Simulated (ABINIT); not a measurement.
# BeSe (F-43m): G0W0 in ABINIT against the bands in the self-energy

Wanted: the cheapest bands in the self-energy that holds the gap of BeSe (F-43m).

Program: ABINIT 10.8.3. Level of theory: PBE and many-body steps on it, plane waves. Results are calculated unless marked as measured.

The database entry behind the starting cell differs from later determinations by our own check (about 1.3 % short), so it need not match the best structure at ambient conditions.

## 1. The starting structure

The structure is cubic, space group F-43m (No. 216). The conventional cell has a = 5.070 Å, b = 5.070 Å, c = 5.070 Å, α = 90.00°, β = 90.00°, γ = 90.00°. Be has 4 Se at 2.20 Å nearest. Nearest to Se lie 4 Be at 2.20 Å. Farther neighbours and most contacts between anions are not listed.

The cell and positions come from the Crystallography Open Database and are kept as given unless a step says otherwise.

## 2. Screening, 4×4×4 mesh, 83 bands, screening to 176.9 eV

This step: ABINIT 10.8.3; RPA screening on PBE, plane waves, norm-conserving pseudopotentials.

The RPA dielectric matrix is built and inverted for each q.

The input, run.abi:

```
acell 3*1.0 Angstrom
rprim 
  -0.000000000000 2.535000000000 2.535000000000
  2.535000000000 0.000000000000 2.535000000000
  2.535000000000 2.535000000000 -0.000000000000
ntypat 2
znucl 4 34
natom 2
typat 1 2
xred 
  0.000000000000 0.000000000000 0.000000000000
  0.250000000000 0.250000000000 0.250000000000
pp_dirpath "pseudos"
pseudos "Be.upf, Se.upf"
ecut 39
ngkpt 4 4 4
nshiftk 1
shiftk 0 0 0
kptopt 1
chksymbreak 0
istwfk *1
occopt 1
irdwfk 1
optdriver 3
nband 83
ecuteps 6.5
inclvkb 2
awtr 1
symchi 1
indata_prefix "in"
outdata_prefix "out"
tmpdata_prefix "tmp"
```

The run is started by

```sh
$ OMP_NUM_THREADS=1 mpirun -n 4 abinit run.abi > log
```

The program printed:

```text
.Version 10.8.3 of ABINIT. v10.8.2 released Aug 2026.

 Symmetries : space group F-4 3 m (#216); Bravais cF (face-center cubic)
[... echo of the input left out ...]
== DATASET  1 ==================================================================
-   mpi_nproc: 4, omp_nthreads: 1 (-1 if OMP is not activated)

--- !DatasetInfo
iteration_state: {dtset: 1, }
dimensions: {natom: 2, nkpt: 8, mband: 83, nsppol: 1, nspinor: 1, nspden: 1, mpw: 2637, }
cutoff_energies: {ecut:  39.0, pawecutdg:  -1.0, }
electrons: {nelect:   2.00000000E+01, charge:   0.00000000E+00, occopt:   1.00000000E+00, tsmear:   1.00000000E-02, }

 SCREENING: Calculation of the susceptibility and dielectric matrices

 Based on a program developped by R.W. Godby, V. Olevano, G. Onida, and L. Reining.
 Incorporated in ABINIT by V. Olevano, G.-M. Rignanese, and M. Torrent.
.Using double precision arithmetic ; gwpc =  8

[... cell and pseudopotentials left out ...]
--------------------------------------------------------------------------------

 ==== K-mesh for the wavefunctions ====
 Number of points in the irreducible wedge :     8
[... list of points left out ...]
 Together with 24 symmetry operations and time-reversal symmetry
 yields    64 points in the full Brillouin Zone.

 ==== Q-mesh for the screening function ====
 Number of points in the irreducible wedge :     8
[... list of points left out ...]
 Together with 24 symmetry operations and time-reversal symmetry
 yields    64 points in the full Brillouin Zone.

 setmesh: FFT mesh size selected  =    27x   27x   27
          total number of points  =        19683

 vcoul_init : cutoff-mode = AUXILIARY_FUNCTION
 q-points for optical limit:   1
     1)      0.000010    0.000020    0.000030

- screening: taking advantage of time-reversal symmetry
- Maximum band index for partially occupied states nbvw = 10
- Remaining bands to be divided among processors   nbcw = 73
- Number of bands treated by each node ~18

 Number of electrons calculated from density =   20.0000; Expected =   20.0000
 average of density, n =  0.090964
 r_s =    1.3794
 omega_plasma =   29.0931 [eV]

 calculating chi0 at frequencies [eV] :
  1    0.000000E+00    0.000000E+00
  2    0.000000E+00    2.909312E+01

--------------------------------------------------------------------------------
  q-point number  1        q = ( 0.000000, 0.000000, 0.000000) [r.l.u.]
--------------------------------------------------------------------------------
[... chi0 elements left out ...]
 For q-point:  0.000010 0.000020 0.000030
  dielectric constant =   6.9363
  dielectric constant without local fields =   7.9192

  Average fulfillment of the sum rule on Im[epsilon] for q-point    1 :     62.69  [%]
[... wings left out ...]
  q-point number  2        q = ( 0.250000, 0.000000, 0.000000) [r.l.u.]
--------------------------------------------------------------------------------
[... chi0 elements left out ...]
  Average fulfillment of the sum rule on Im[epsilon] for q-point    2 :     75.41  [%]

 [... 6 further q-points ...]
```

Run time: 30 s. Hardware: 4 MPI ranks of Arm Neoverse N1, shared host; peak memory 0.6 GiB; 2 min of CPU time.

This step gave:

| Quantity | Value |
| --- | --- |
| ε∞ with local fields, on this mesh, along the program's q direction | 6.936 |
| the same without local fields | 7.919 |
| plasma frequency | 29.09 eV |
| plane waves in the screening matrix | 169 |

Local fields lower ε∞ by 12 %. On a Γ-centred mesh this coarse the value itself is usually too large, while a short band sum pulls it down.

## 3. 18 bands

This step: G0W0 on PBE, plane waves, norm-conserving pseudopotentials.

Edit run.abi of step 2 so:

```diff
@@ -23,8 +23,17 @@
 irdwfk 1
-optdriver 3
-nband 83
+optdriver 4
+nband 18
+gwcalctyp 0
+ecutsigx 39
+symsigma 1
+nkptgw 2
+kptgw 
+  0.0000000000 0.0000000000 0.0000000000
+  0.5000000000 0.5000000000 0.0000000000
+bdgw 
+  8 14
+  9 12
 ecuteps 6.5
-inclvkb 2
-awtr 1
-symchi 1
+irdscr 1
+ppmodel 1
 indata_prefix "in"
```

The program printed:

```text
.Version 10.8.3 of ABINIT. v10.8.2 released Aug 2026.

 Symmetries : space group F-4 3 m (#216); Bravais cF (face-center cubic)
[... echo of the input left out ...]
== DATASET  1 ==================================================================
-   mpi_nproc: 4, omp_nthreads: 1 (-1 if OMP is not activated)

--- !DatasetInfo
iteration_state: {dtset: 1, }
dimensions: {natom: 2, nkpt: 8, mband: 18, nsppol: 1, nspinor: 1, nspden: 1, mpw: 2637, }
cutoff_energies: {ecut:  39.0, pawecutdg:  -1.0, }
electrons: {nelect:   2.00000000E+01, charge:   0.00000000E+00, occopt:   1.00000000E+00, tsmear:   1.00000000E-02, }

 SIGMA: Calculation of the GW corrections

 Based on a program developped by R.W. Godby, V. Olevano, G. Onida, and L. Reining.
 Incorporated in ABINIT by V. Olevano, G.-M. Rignanese, and M. Torrent.
.Using double precision arithmetic ; gwpc =  8

[... cell and pseudopotentials left out ...]
--------------------------------------------------------------------------------

 ==== K-mesh for the wavefunctions ====
 Number of points in the irreducible wedge :     8
[... list of points left out ...]
 Together with 24 symmetry operations and time-reversal symmetry
 yields    64 points in the full Brillouin Zone.

 ==== Q-mesh for screening function ====
 Number of points in the irreducible wedge :     8
[... list of points left out ...]
 Together with 24 symmetry operations and time-reversal symmetry
 yields    64 points in the full Brillouin Zone.

 vcoul_init : cutoff-mode = AUXILIARY_FUNCTION
 q-points for optical limit:   1
     1)      0.000010    0.000020    0.000030
 setmesh: FFT mesh size selected  =    40x   40x   40
          total number of points  =        64000

 Number of electrons calculated from density =   20.0000; Expected =   20.0000
 average of density, n =  0.090964
 r_s =    1.3794
 omega_plasma =   29.0931 [eV]

 === KS Band Gaps ===
  >>>> For spin  1
   Minimum direct gap =   4.6980 [eV], located at k-point      :   0.0000  0.0000  0.0000
   Fundamental gap    =   2.5364 [eV], Top of valence bands at :   0.0000  0.0000  0.0000
                                       Bottom of conduction at :   0.5000  0.5000  0.0000
 SIGMA fundamental parameters:
 PLASMON POLE MODEL  1
 number of plane-waves for SigmaX                 2637
 number of plane-waves for SigmaC and W            169
 number of plane-waves for wavefunctions          2637
 number of bands                                    18
 number of independent spin polarizations            1
 number of spinorial components                      1
 number of k-points in IBZ                           8
 number of q-points in IBZ                           8
 number of symmetry operations                      24
 number of k-points in BZ                           64
 number of q-points in BZ                           64
 number of frequencies for dSigma/dE                 9
 frequency step for dSigma/dE [eV]                0.25
 number of omega for Sigma on real axis              0
 max omega for Sigma on real axis  [eV]           0.00
 zcut for avoiding poles [eV]                     0.10

 EPSILON^-1 parameters (SCR file):
 dimension of the eps^-1 matrix on file            169
 dimension of the eps^-1 matrix used               169
 number of plane-waves for wavefunctions          2637
 number of bands                                    83
 number of q-points in IBZ                           8
 number of frequencies                               2
 number of real frequencies                          1
 number of imag frequencies                          1

 matrix elements of self-energy operator (all in [eV])

 Perturbative Calculation

--- !SelfEnergy_ee
iteration_state: {dtset: 1, }
kpoint     : [   0.000,    0.000,    0.000, ]
spin       : 1
KS_gap     :    4.698
QP_gap     :    6.327
Delta_QP_KS:    1.629
data: !SigmaeeData |
     Band     E0 <VxcDFT>   SigX SigC(E0)      Z dSigC/dE  Sig(E)    E-E0       E
        8   4.095 -14.348 -18.023   3.050   0.823  -0.215 -14.862  -0.515   3.580
        9   4.095 -14.348 -18.023   3.050   0.823  -0.215 -14.862  -0.515   3.580
       10   4.095 -14.348 -18.023   3.050   0.823  -0.215 -14.862  -0.515   3.580
       11   8.793 -12.390  -7.761  -3.287   0.831  -0.204 -11.275   1.114   9.907
       12   9.119 -10.924  -5.780  -3.041   0.832  -0.202  -9.174   1.749  10.868
       13   9.119 -10.924  -5.780  -3.041   0.832  -0.202  -9.174   1.749  10.868
       14   9.119 -10.924  -5.780  -3.041   0.832  -0.202  -9.174   1.749  10.868

--- !SelfEnergy_ee
iteration_state: {dtset: 1, }
kpoint     : [   0.500,    0.500,    0.000, ]
spin       : 1
KS_gap     :    5.347
QP_gap     :    7.089
Delta_QP_KS:    1.743
data: !SigmaeeData |
     Band     E0 <VxcDFT>   SigX SigC(E0)      Z dSigC/dE  Sig(E)    E-E0       E
        9   1.285 -12.815 -17.053   3.357   0.808  -0.238 -13.527  -0.712   0.573
       10   1.285 -12.815 -17.053   3.357   0.808  -0.238 -13.527  -0.712   0.573
       11   6.631  -9.438  -5.262  -2.949   0.840  -0.191  -8.407   1.031   7.662
       12   8.295 -10.266  -5.601  -2.992   0.837  -0.195  -8.866   1.400   9.695

== END DATASET(S) ==============================================================
================================================================================

 -outvars: echo values of variables after computation  --------
           etotal      0.0000000000E+00
            nband          18
             nkpt           8
          spgroup         216
 [... the other variables as echoed above ...]

 Calculation completed.
```

Elapsed: 4.9 s, on 4 MPI ranks; peak memory 0.55 GiB; 19 s of CPU time.

Numbers from this step:

```
G0W0 gap on the points computed              : 4.082 eV
starting gap on the mesh                     : 2.536 eV
k of the valence top                         : 0, 0, 0
k of the conduction bottom                   : 0.5, 0.5, 0
Z at the valence top                         : 0.823
Z at the conduction bottom                   : 0.84
least direct G0W0 gap on the computed points : 6.327 eV
```

## 4. 28 bands

The self-energy is evaluated for the states that the input lists, and the levels follow from it, in one-shot runs by the linearised quasiparticle equation.

Edit run.abi of step 3 so:

```diff
@@ -24,3 +24,3 @@
 optdriver 4
-nband 18
+nband 28
 gwcalctyp 0
```

The program printed:

```text
.Version 10.8.3 of ABINIT. v10.8.2 released Aug 2026.

 Symmetries : space group F-4 3 m (#216); Bravais cF (face-center cubic)
[... echo of the input left out ...]
== DATASET  1 ==================================================================
-   mpi_nproc: 4, omp_nthreads: 1 (-1 if OMP is not activated)

--- !DatasetInfo
iteration_state: {dtset: 1, }
dimensions: {natom: 2, nkpt: 8, mband: 28, nsppol: 1, nspinor: 1, nspden: 1, mpw: 2637, }
cutoff_energies: {ecut:  39.0, pawecutdg:  -1.0, }
electrons: {nelect:   2.00000000E+01, charge:   0.00000000E+00, occopt:   1.00000000E+00, tsmear:   1.00000000E-02, }

 SIGMA: Calculation of the GW corrections

 Based on a program developped by R.W. Godby, V. Olevano, G. Onida, and L. Reining.
 Incorporated in ABINIT by V. Olevano, G.-M. Rignanese, and M. Torrent.
.Using double precision arithmetic ; gwpc =  8

[... cell and pseudopotentials left out ...]
--------------------------------------------------------------------------------

 ==== K-mesh for the wavefunctions ====
 Number of points in the irreducible wedge :     8
[... list of points left out ...]
 Together with 24 symmetry operations and time-reversal symmetry
 yields    64 points in the full Brillouin Zone.

 ==== Q-mesh for screening function ====
 Number of points in the irreducible wedge :     8
[... list of points left out ...]
 Together with 24 symmetry operations and time-reversal symmetry
 yields    64 points in the full Brillouin Zone.

 vcoul_init : cutoff-mode = AUXILIARY_FUNCTION
 q-points for optical limit:   1
     1)      0.000010    0.000020    0.000030
 setmesh: FFT mesh size selected  =    40x   40x   40
          total number of points  =        64000

 Number of electrons calculated from density =   20.0000; Expected =   20.0000
[...]
number of omega for Sigma on real axis              0
 max omega for Sigma on real axis  [eV]           0.00
 zcut for avoiding poles [eV]                     0.10

 EPSILON^-1 parameters (SCR file):
 dimension of the eps^-1 matrix on file            169
 dimension of the eps^-1 matrix used               169
 number of plane-waves for wavefunctions          2637
 number of bands                                    83
 number of q-points in IBZ                           8
 number of frequencies                               2
 number of real frequencies                          1
 number of imag frequencies                          1

 matrix elements of self-energy operator (all in [eV])

 Perturbative Calculation

--- !SelfEnergy_ee
iteration_state: {dtset: 1, }
kpoint     : [   0.000,    0.000,    0.000, ]
spin       : 1
KS_gap     :    4.698
QP_gap     :    6.408
Delta_QP_KS:    1.710
data: !SigmaeeData |
     Band     E0 <VxcDFT>   SigX SigC(E0)      Z dSigC/dE  Sig(E)    E-E0       E
        8   4.095 -14.348 -18.023   2.427   0.815  -0.227 -15.366  -1.018   3.077
        9   4.095 -14.348 -18.023   2.427   0.815  -0.227 -15.366  -1.018   3.077
       10   4.095 -14.348 -18.023   2.427   0.815  -0.227 -15.366  -1.018   3.077
[...]
--- !SelfEnergy_ee
iteration_state: {dtset: 1, }
kpoint     : [   0.500,    0.500,    0.000, ]
spin       : 1
KS_gap     :    5.347
QP_gap     :    7.064
Delta_QP_KS:    1.717
data: !SigmaeeData |
     Band     E0 <VxcDFT>   SigX SigC(E0)      Z dSigC/dE  Sig(E)    E-E0       E
[...]
11   6.631  -9.438  -5.262  -3.455   0.832  -0.202  -8.838   0.600   7.231
       12   8.295 -10.266  -5.601  -3.574   0.828  -0.208  -9.363   0.903   9.198

== END DATASET(S) ==============================================================
================================================================================

 -outvars: echo values of variables after computation  --------
           etotal      0.0000000000E+00
            nband          28
             nkpt           8
          spgroup         216
 [... the other variables as echoed above ...]

 Calculation completed.
```

Wall time 5.5 s (4 MPI ranks); peak memory 0.55 GiB.

This step gave:

* G0W0 gap on the points computed: 4.154 eV
* starting gap on the mesh: 2.536 eV
* k of the valence top: 0, 0, 0
* k of the conduction bottom: 0.5, 0.5, 0
* Z at the valence top: 0.815
* Z at the conduction bottom: 0.832
* least direct G0W0 gap on the computed points: 6.408 eV

The gap on the mesh goes from 2.54 eV to 4.15 eV, a correction of +1.62 eV.

## 5. 53 bands

Edit run.abi of step 4 so:

```diff
@@ -24,3 +24,3 @@
 optdriver 4
-nband 28
+nband 53
 gwcalctyp 0
```

The program printed:

```text
.Version 10.8.3 of ABINIT. v10.8.2 released Aug 2026.

 Symmetries : space group F-4 3 m (#216); Bravais cF (face-center cubic)
[... echo of the input left out ...]
== DATASET  1 ==================================================================
-   mpi_nproc: 4, omp_nthreads: 1 (-1 if OMP is not activated)

--- !DatasetInfo
iteration_state: {dtset: 1, }
dimensions: {natom: 2, nkpt: 8, mband: 53, nsppol: 1, nspinor: 1, nspden: 1, mpw: 2637, }
cutoff_energies: {ecut:  39.0, pawecutdg:  -1.0, }
[...]
Band     E0 <VxcDFT>   SigX SigC(E0)      Z dSigC/dE  Sig(E)    E-E0       E
[...]
11   6.631  -9.438  -5.262  -3.759   0.829  -0.206  -9.092   0.346   6.977
       12   8.295 -10.266  -5.601  -3.929   0.824  -0.214  -9.659   0.607   8.901

== END DATASET(S) ==============================================================
================================================================================

 -outvars: echo values of variables after computation  --------
           etotal      0.0000000000E+00
            nband          53
             nkpt           8
          spgroup         216
 [... the other variables as echoed above ...]

 Calculation completed.
```

Wall time 7.5 s (4 MPI ranks); peak memory 0.55 GiB.

Numbers from this step:

```yaml
g0w0_gap_on_the_points_computed: 4.271 eV
starting_gap_on_the_mesh: 2.536 eV
k_of_the_valence_top: 0, 0, 0
k_of_the_conduction_bottom: 0.5, 0.5, 0
least_direct_g0w0_gap_on_the_computed_points: 6.454 eV
```

Against the run before, the gap moves by +0.117 eV.

## 6. 83 bands

Edit run.abi of step 5 so:

```diff
@@ -24,3 +24,3 @@
 optdriver 4
-nband 53
+nband 83
 gwcalctyp 0
```

The program printed:

```text
.Version 10.8.3 of ABINIT. v10.8.2 released Aug 2026.

 Symmetries : space group F-4 3 m (#216); Bravais cF (face-center cubic)
[... echo of the input left out ...]
== DATASET  1 ==================================================================
-   mpi_nproc: 4, omp_nthreads: 1 (-1 if OMP is not activated)

--- !DatasetInfo
iteration_state: {dtset: 1, }
dimensions: {natom: 2, nkpt: 8, mband: 83, nsppol: 1, nspinor: 1, nspden: 1, mpw: 2637, }
cutoff_energies: {ecut:  39.0, pawecutdg:  -1.0, }
[...]
Band     E0 <VxcDFT>   SigX SigC(E0)      Z dSigC/dE  Sig(E)    E-E0       E
[...]
11   6.631  -9.438  -5.262  -3.849   0.828  -0.207  -9.167   0.271   6.902
       12   8.295 -10.266  -5.601  -4.035   0.823  -0.215  -9.747   0.519   8.814

== END DATASET(S) ==============================================================
================================================================================

 -outvars: echo values of variables after computation  --------
           etotal      0.0000000000E+00
            nband          83
             nkpt           8
          spgroup         216
 [... the other variables as echoed above ...]

 Calculation completed.
```

The job ended after 9.6 s (4 MPI ranks; peak memory 0.58 GiB).

This step gave:

| Quantity | Value |
| --- | --- |
| G0W0 gap on the points computed | 4.326 eV |
| starting gap on the mesh | 2.536 eV |
| k of the valence top | 0, 0, 0 |
| k of the conduction bottom | 0.5, 0.5, 0 |
| least direct G0W0 gap on the computed points | 6.469 eV |

Against the run before, the gap moves by +0.055 eV.

## 7. The runs together

Times are wall times on 4 MPI ranks of Arm Neoverse N1, shared host, good to a factor of about two. A run's time includes the screening step that it read.

| run | mesh | bands | screening cutoff (eV) | DFT gap (eV) | gap on the mesh (eV) | direct (eV) | ε∞ used | time |
| --- | --- | --- | --- | --- | --- | --- | --- | --- |
| 18 bands | 4×4×4 | 18 | 176.9 | 2.536 | 4.082 | 6.327 | 6.94 | 35 s |
| 28 bands | 4×4×4 | 28 | 176.9 | 2.536 | 4.154 | 6.408 | 6.94 | 36 s |
| 53 bands | 4×4×4 | 53 | 176.9 | 2.536 | 4.271 | 6.454 | 6.94 | 38 s |
| 83 bands | 4×4×4 | 83 | 176.9 | 2.536 | 4.326 | 6.469 | 6.94 | 40 s |

## 8. Results

- 18 bands: 4.082 eV
- 28 bands: 4.154 eV
- 53 bands: 4.271 eV
- 83 bands: 4.326 eV
- known limits: not at the basis limit; exchange with frozen shells missing; no spin-orbit coupling; coarse k mesh

What this shows: The setting moved: bands in the self-energy. From 18 bands to 83 bands the gap moves by +0.24 eV. The last step still moves it by +0.055 eV. Bands and screening cutoff are coupled, so a series along one setting does not show full convergence. Bands and cutoff are finite, so the gap is not at the basis limit. The miss can reach some tenths of an eV and take either sign; the mesh is an error of its own. In the G0W0 runs levels were corrected at 2 k points alone, so a gap called «on the mesh» is the least over those, and an edge elsewhere would be missed. The 4×4×4 mesh is coarse for this cell, which bears on the long-range parts of exchange and screening. The norm-conserving file of at least one element keeps a d shell over frozen s and p shells of the same row. Exchange with those shells is missing from the self-energy, an error of 0.3 to 0.9 eV in cases checked, whose sign depends on which edge lies on those atoms. The many-body steps are scalar-relativistic: spin-orbit coupling is not in them.

[Paths, hosts, dates, memory and timing lines, banners, echoed tables and standing remarks are left out of the program output.]

[Logs are printed without paths, hosts, clocks, repeated set-up lines and the standing remarks that a program may print on its own settings, such as how far it seeks lower states.]

[Runs of the session that timed out or met a known fault of the program may be left out.]

[Hosts, paths, dates, database ids (printed as entryN), source tags and the programs' standing remarks are cut or masked in the printed files.]

[G0W0 gaps are taken among the corrected bands and points alone; a level outside them can change the order at an edge.]

[Where the unnamed code stands beside ABINIT at settings called matched, ABINIT's density can come from a denser mesh and the files from another edition; pairs whose starting gaps differed by over 0.03 eV were left out, so agreement reads better than it is.]
